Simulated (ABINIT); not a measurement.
**In2S3 (R-3c): G0W0 with ABINIT, start to end**

Wanted: ground state, empty states, screening and self-energy for In2S3 (R-3c).

Main program and level: ABINIT 10.8.3; PBEsol and many-body steps on it, plane waves.

### Step 1. The structure

It takes space group R-3c (No. 167, trigonal). The conventional cell has a = 6.561 Å, b = 6.561 Å, c = 17.570 Å, α = 90.00°, β = 90.00°, γ = 120.00°. Nearest to In lie 6 S at 2.51 to 2.75 Å. Nearest to S lie 4 In at 2.51 to 2.75 Å. Farther neighbours and most contacts between anions are not listed.

The cell and positions come from the Crystallography Open Database and are kept as given unless a step says otherwise.

### Step 2. Ground state

This step: ABINIT 10.8.3; DFT, PBEsol, plane waves, norm-conserving pseudopotentials.

The ground-state density comes first.

Input file run.abi:

```
acell 3*1.0 Angstrom
rprim 
  3.280500000020 1.893997558088 5.856666666700
  -3.280500000020 1.893997558088 5.856666666700
  0.000000000000 -3.787995116177 5.856666666700
ntypat 2
znucl 49 16
natom 10
typat 1 1 1 1 2 2 2 2 2 2
xred 
  0.355000000000 0.355000000000 0.355000000000
  0.145000000000 0.145000000000 0.145000000000
  0.645000000000 0.645000000000 0.645000000000
  0.855000000000 0.855000000000 0.855000000000
  0.560000000000 0.940000000000 0.250000000000
  0.250000000000 0.560000000000 0.940000000000
  0.940000000000 0.250000000000 0.560000000000
  0.440000000000 0.060000000000 0.750000000000
  0.750000000000 0.440000000000 0.060000000000
  0.060000000000 0.750000000000 0.440000000000
pp_dirpath "pseudos"
pseudos "In.upf, S.upf"
ecut 33
ngkpt 4 4 4
nshiftk 1
shiftk 0 0 0
kptopt 1
chksymbreak 0
nband 69
occopt 1
tolvrs 1e-08
nstep 60
prtwf 0
optforces 0
optstress 0
indata_prefix "in"
outdata_prefix "out"
tmpdata_prefix "tmp"
```

On the command line:

```sh
> OMP_NUM_THREADS=1 mpirun -n 8 abinit run.abi > log
```

Numbers of over 12 decimals in the logs are rounded to 6 here.

Log:

```text
.Version 10.8.3 of ABINIT. v10.8.2 released Aug 2026.

 Symmetries : space group R-3 c (#167); Bravais hR (rhombohedral)
================================================================================
 Values of the parameters that define the memory need of the present run
     intxc =       0    ionmov =       0      iscf =       7    lmnmax =       6
     lnmax =       6     mgfft =      72  mpssoang =       3    mqgrid =    3001
     natom =      10  nloc_mem =       1    nspden =       1   nspinor =       1
    nsppol =       1      nsym =      12    n1xccc =    2501    ntypat =       2
    occopt =       1   xclevel =       2
-    mband =          69        mffmem =           1         mkmem =           2
       mpw =       13354          nfft =      373248          nkpt =          13
================================================================================
  Rough estimation (10% accuracy) of disk space for files :
================================================================================

--------------------------------------------------------------------------------
------------- Echo of variables that govern the present computation ------------
--------------------------------------------------------------------------------
 -outvars: echo values of preprocessed input variables --------
            acell      1.8897261259E+00  1.8897261259E+00  1.8897261259E+00 Bohr

      chksymbreak           0
             ecut      3.30000000E+01 Hartree
-          fftalg         312

              ixc     -116133
              kpt      0.00000000E+00  0.00000000E+00  0.00000000E+00
                       2.50000000E-01  0.00000000E+00  0.00000000E+00
                       5.00000000E-01  0.00000000E+00  0.00000000E+00
                       2.50000000E-01  2.50000000E-01  0.00000000E+00
                       5.00000000E-01  2.50000000E-01  0.00000000E+00
                      -2.50000000E-01  2.50000000E-01  0.00000000E+00
                       5.00000000E-01  5.00000000E-01  0.00000000E+00
                       2.50000000E-01  2.50000000E-01  2.50000000E-01
                       5.00000000E-01  2.50000000E-01  2.50000000E-01
                      -2.50000000E-01  2.50000000E-01  2.50000000E-01
                       5.00000000E-01  5.00000000E-01  2.50000000E-01
[...]
kptrlatt        4    0    0      0    4    0      0    0    4
          kptrlen      4.95939724E+01
P           mkmem           2
            natom          10
            nband          69
            ngfft          72      72      72
             nkpt          13
            nstep          60
             nsym          12
           ntypat           2
              occ      2.000000  2.000000  2.000000  2.000000  2.000000  2.000000
                       2.000000  2.000000  2.000000  2.000000  2.000000  2.000000
                       2.000000  2.000000  2.000000  2.000000  2.000000  2.000000
                       2.000000  2.000000  2.000000  2.000000  2.000000  2.000000
                       2.000000  2.000000  2.000000  2.000000  2.000000  2.000000
                       2.000000  2.000000  2.000000  2.000000  2.000000  2.000000
                       2.000000  2.000000  2.000000  2.000000  2.000000  2.000000
                       2.000000  2.000000  2.000000  2.000000  2.000000  2.000000
                       2.000000  2.000000  2.000000  2.000000  2.000000  2.000000
                       2.000000  2.000000  2.000000  2.000000  2.000000  2.000000
                       0.000000  0.000000  0.000000  0.000000  0.000000  0.000000
[...]
optforces           0
        optstress           0
            prtwf           0
            rprim      3.2805000000E+00  1.8939975581E+00  5.8566666667E+00
[...]
spgroup         167

           tolvrs      1.00000000E-08

             xred      3.5500000000E-01  3.5500000000E-01  3.5500000000E-01
[...]
znucl       49.00000   16.00000

================================================================================

 chkinp: Checking input parameters for consistency.

================================================================================
== DATASET  1 ==================================================================
-   mpi_nproc: 8, omp_nthreads: 1 (-1 if OMP is not activated)
-    --> not optimal distribution: autoparal keyword recommended in input file <--

--- !DatasetInfo
iteration_state: {dtset: 1, }
dimensions: {natom: 10, nkpt: 13, mband: 69, nsppol: 1, nspinor: 1, nspden: 1, mpw: 13354, }
cutoff_energies: {ecut:  33.0, pawecutdg:  -1.0, }
electrons: {nelect:   1.20000000E+02, charge:   0.00000000E+00, occopt:   1.00000000E+00, tsmear:   1.00000000E-02, }

 Real(R)+Recip(G) space primitive vectors, cartesian coordinates (Bohr,Bohr^-1):
 R(1)=  6.1992466  3.5791367 11.0674960  G(1)=  0.0806550  0.0465662  0.0301182
 R(2)= -6.1992466  3.5791367 11.0674960  G(2)= -0.0806550  0.0465662  0.0301182
 R(3)=  0.0000000 -7.1582733 11.0674960  G(3)=  0.0000000 -0.0931323  0.0301182
 Unit cell volume ucvol=  1.4733903E+03 bohr^3
 Angles (23,13,12)=  5.61112126E+01  5.61112126E+01  5.61112126E+01 degrees

 getcut: wavevector=  0.0000  0.0000  0.0000  ngfft=  72  72  72
         ecut(hartree)=     33.000   => boxcut(ratio)=   2.11239

[...]
--- l  ekb(1:nproj) -->
[...]
pspatm: atomic psp has been read  and splines computed

   2.25077285E+04                                ecore*ucvol(ha*bohr**3)
--------------------------------------------------------------------------------

_setup2: Arith. and geom. avg. npw (full set) are   13339.234   13339.222

================================================================================

--- !BeginCycle
iteration_state: {dtset: 1, }
solver: {iscf: 7, nstep: 60, nline: 4, wfoptalg: 0, }
tolerances: {tolvrs: 1.00E-08, }

     iter   Etot(hartree)      deltaE(h)  residm     vres2
 ETOT  1  -860.46956127943    -8.605E+02 2.767E-01 1.668E+03
 ETOT  2  -863.34440926280    -2.875E+00 2.393E-02 6.948E+02
 ETOT  3  -863.43244133313    -8.803E-02 2.317E-03 9.206E+00
 ETOT  4  -863.43326984582    -8.285E-04 1.688E-03 2.420E+00
 ETOT  5  -863.43352193398    -2.521E-04 1.356E-03 1.166E-01
 ETOT  6  -863.43353409523    -1.216E-05 5.853E-04 1.677E-02
 ETOT  7  -863.43353504700    -9.518E-07 4.704E-04 6.022E-04
 ETOT  8  -863.43353506847    -2.147E-08 1.927E-04 4.605E-05
 ETOT  9  -863.43353507079    -2.321E-09 2.248E-04 2.423E-06
 ETOT 10  -863.43353507101    -2.199E-10 1.347E-04 1.792E-08
 ETOT 11  -863.43353507099     1.990E-11 1.422E-04 8.828E-10

 At SCF step   11       vres2   =  8.83E-10 < tolvrs=  1.00E-08 =>converged.

--- !ResultsGS
iteration_state: {dtset: 1, }
comment   : Summary of ground state results
lattice_vectors:
- [  6.1992466,   3.5791367,  11.0674960, ]
- [ -6.1992466,   3.5791367,  11.0674960, ]
- [  0.0000000,  -7.1582733,  11.0674960, ]
lattice_lengths: [  13.18068,   13.18068,   13.18068, ]
lattice_angles: [ 56.111,  56.111,  56.111, ] # degrees, (23, 13, 12)
lattice_volume:   1.4733903E+03
convergence: {deltae:  1.990E-11, res2:  8.828E-10, residm:  1.422E-04, diffor:  0.000E+00, }
etotal    :  -8.63433535E+02
entropy   :   0.00000000E+00
fermie    :   1.74541601E-01
cartesian_stress_tensor: null
pressure_GPa: null
xred      :
- [  3.5500E-01,   3.5500E-01,   3.5500E-01, In]
- [  1.4500E-01,   1.4500E-01,   1.4500E-01, In]
- [  6.4500E-01,   6.4500E-01,   6.4500E-01, In]
- [  8.5500E-01,   8.5500E-01,   8.5500E-01, In]
- [  5.6000E-01,   9.4000E-01,   2.5000E-01,  S]
- [  2.5000E-01,   5.6000E-01,   9.4000E-01,  S]
- [  9.4000E-01,   2.5000E-01,   5.6000E-01,  S]
- [  4.4000E-01,   6.0000E-02,   7.5000E-01,  S]
- [  7.5000E-01,   4.4000E-01,   6.0000E-02,  S]
- [  6.0000E-02,   7.5000E-01,   4.4000E-01,  S]
cartesian_forces: null
force_length_stats: {min: null, max: null, mean: null, }

 Integrated electronic density in atomic spheres:
 ------------------------------------------------
 Atom  Sphere_radius  Integrated_density
[...]
================================================================================

 ----iterations are completed or convergence reached----

 Mean square residual over all n,k,spin=   41.398E-08; max=  14.220E-05
 reduced coordinates (array xred) for   10 atoms
[...]
0.250000000000      0.560000000000      0.940000000000
       0.940000000000      0.250000000000      0.560000000000
       0.440000000000      0.060000000000      0.750000000000
       0.750000000000      0.440000000000      0.060000000000
       0.060000000000      0.750000000000      0.440000000000
 rms dE/dt=  0.0000E+00; max dE/dt=  0.0000E+00; dE/dt below (all hartree)
    1       0.000000000000      0.000000000000      0.000000000000
    2       0.000000000000      0.000000000000      0.000000000000
    3       0.000000000000      0.000000000000      0.000000000000
    4       0.000000000000      0.000000000000      0.000000000000
    5       0.000000000000      0.000000000000      0.000000000000
    6       0.000000000000      0.000000000000      0.000000000000
    7       0.000000000000      0.000000000000      0.000000000000
    8       0.000000000000      0.000000000000      0.000000000000
    9       0.000000000000      0.000000000000      0.000000000000
   10       0.000000000000      0.000000000000      0.000000000000

 cartesian coordinates (angstrom) at end:
[...]
6     -1.016955    -2.026577    10.249167
    7      2.263545     0.132580    10.249167
    8      1.246590    -1.893998     7.320833
    9      1.016955     2.026577     7.320833
   10     -2.263545    -0.132580     7.320833
 length scales=  1.889726125908  1.889726125908  1.889726125908 bohr
              =  1.000000000000  1.000000000000  1.000000000000 angstroms
 prteigrs : about to open file out_EIG
 Fermi (or HOMO) energy (hartree) =   0.17454   Average Vxc (hartree)=  -0.37989
 Eigenvalues (hartree) for nkpt=  13  k points:
 kpt#   1, nband= 69, wtk=  0.01563, kpt=  0.0000  0.0000  0.0000 (reduced coord)
  -4.03236   -4.03234   -4.03233   -4.03233   -2.50820   -2.50820   -2.50819   -2.50818
  -2.50776   -2.50776   -2.50776   -2.50776   -2.50775   -2.50775   -2.50775   -2.50775
  -0.34647   -0.34647   -0.33800   -0.33800   -0.33155   -0.33155   -0.33029   -0.33029
  -0.32980   -0.32891   -0.32586   -0.32586   -0.32575   -0.32564   -0.32564   -0.32538
  -0.32538   -0.32414   -0.32414   -0.32371   -0.30938   -0.24711   -0.23567   -0.23567
  -0.21174   -0.21174   -0.06773   -0.04840    0.00204    0.01375    0.01375    0.04345
   0.06267    0.06267    0.06772    0.13388    0.13388    0.15636    0.15636    0.16239
   0.16239    0.16292    0.16660    0.16660    0.19223    0.25720    0.28985    0.35348
   0.35348    0.36680    0.36922    0.36922    0.37606
 prteigrs : prtvol=0 or 1, do not print more k-points.

--- !EnergyTerms
iteration_state     : {dtset: 1, }
comment             : Components of total free energy in Hartree
kinetic             :  2.94074530070340E+02
hartree             :  2.99041327159656E+02
xc                  : -1.30547562353667E+02
Ewald energy        : -4.54855236043673E+02
psp_core            :  1.52761478169782E+01
local_psp           : -8.27615772574972E+02
non_local_psp       : -5.88069691456575E+01
total_energy        : -8.63433535070995E+02
total_energy_eV     : -2.34952234205496E+04
band_energy         : -1.05579712253993E+02

== END DATASET(S) ==============================================================
================================================================================

 -outvars: echo values of variables after computation  --------
           etotal     -8.6343353507E+02
            nband          69
             nkpt          13
          spgroup         167
 [... the other variables as echoed above ...]

 Calculation completed.
```

Wall time 4 min (8 MPI ranks of Arm Neoverse N1, shared host); peak memory 1.6 GiB; 32 min of CPU time.

Numbers from this step:

```yaml
total_energy: -23495.2234 eV
gap: 0.4814 eV
k_of_the_valence_top: 0.25, 0, 0
k_of_the_conduction_bottom: 0, 0, 0
least_direct_gap: 0.6974 eV
```

The gap is indirect, with the least direct gap 0.22 eV higher.

(Continued in part 2 of 3.)

[Paths, hosts, dates, memory and timing lines, banners, echoed tables and standing remarks are left out of the program output.]

[Logs are printed without paths, hosts, clocks, repeated set-up lines and the standing remarks that a program may print on its own settings, such as how far it seeks lower states.]

[Runs of the session that timed out or met a known fault of the program may be left out.]

[Hosts, paths, dates, database ids (printed as entryN), source tags and the programs' standing remarks are cut or masked in the printed files.]

[G0W0 gaps are taken among the corrected bands and points alone; a level outside them can change the order at an edge.]

[Where the unnamed code stands beside ABINIT at settings called matched, ABINIT's density can come from a denser mesh and the files from another edition; pairs whose starting gaps differed by over 0.03 eV were left out, so agreement reads better than it is.]
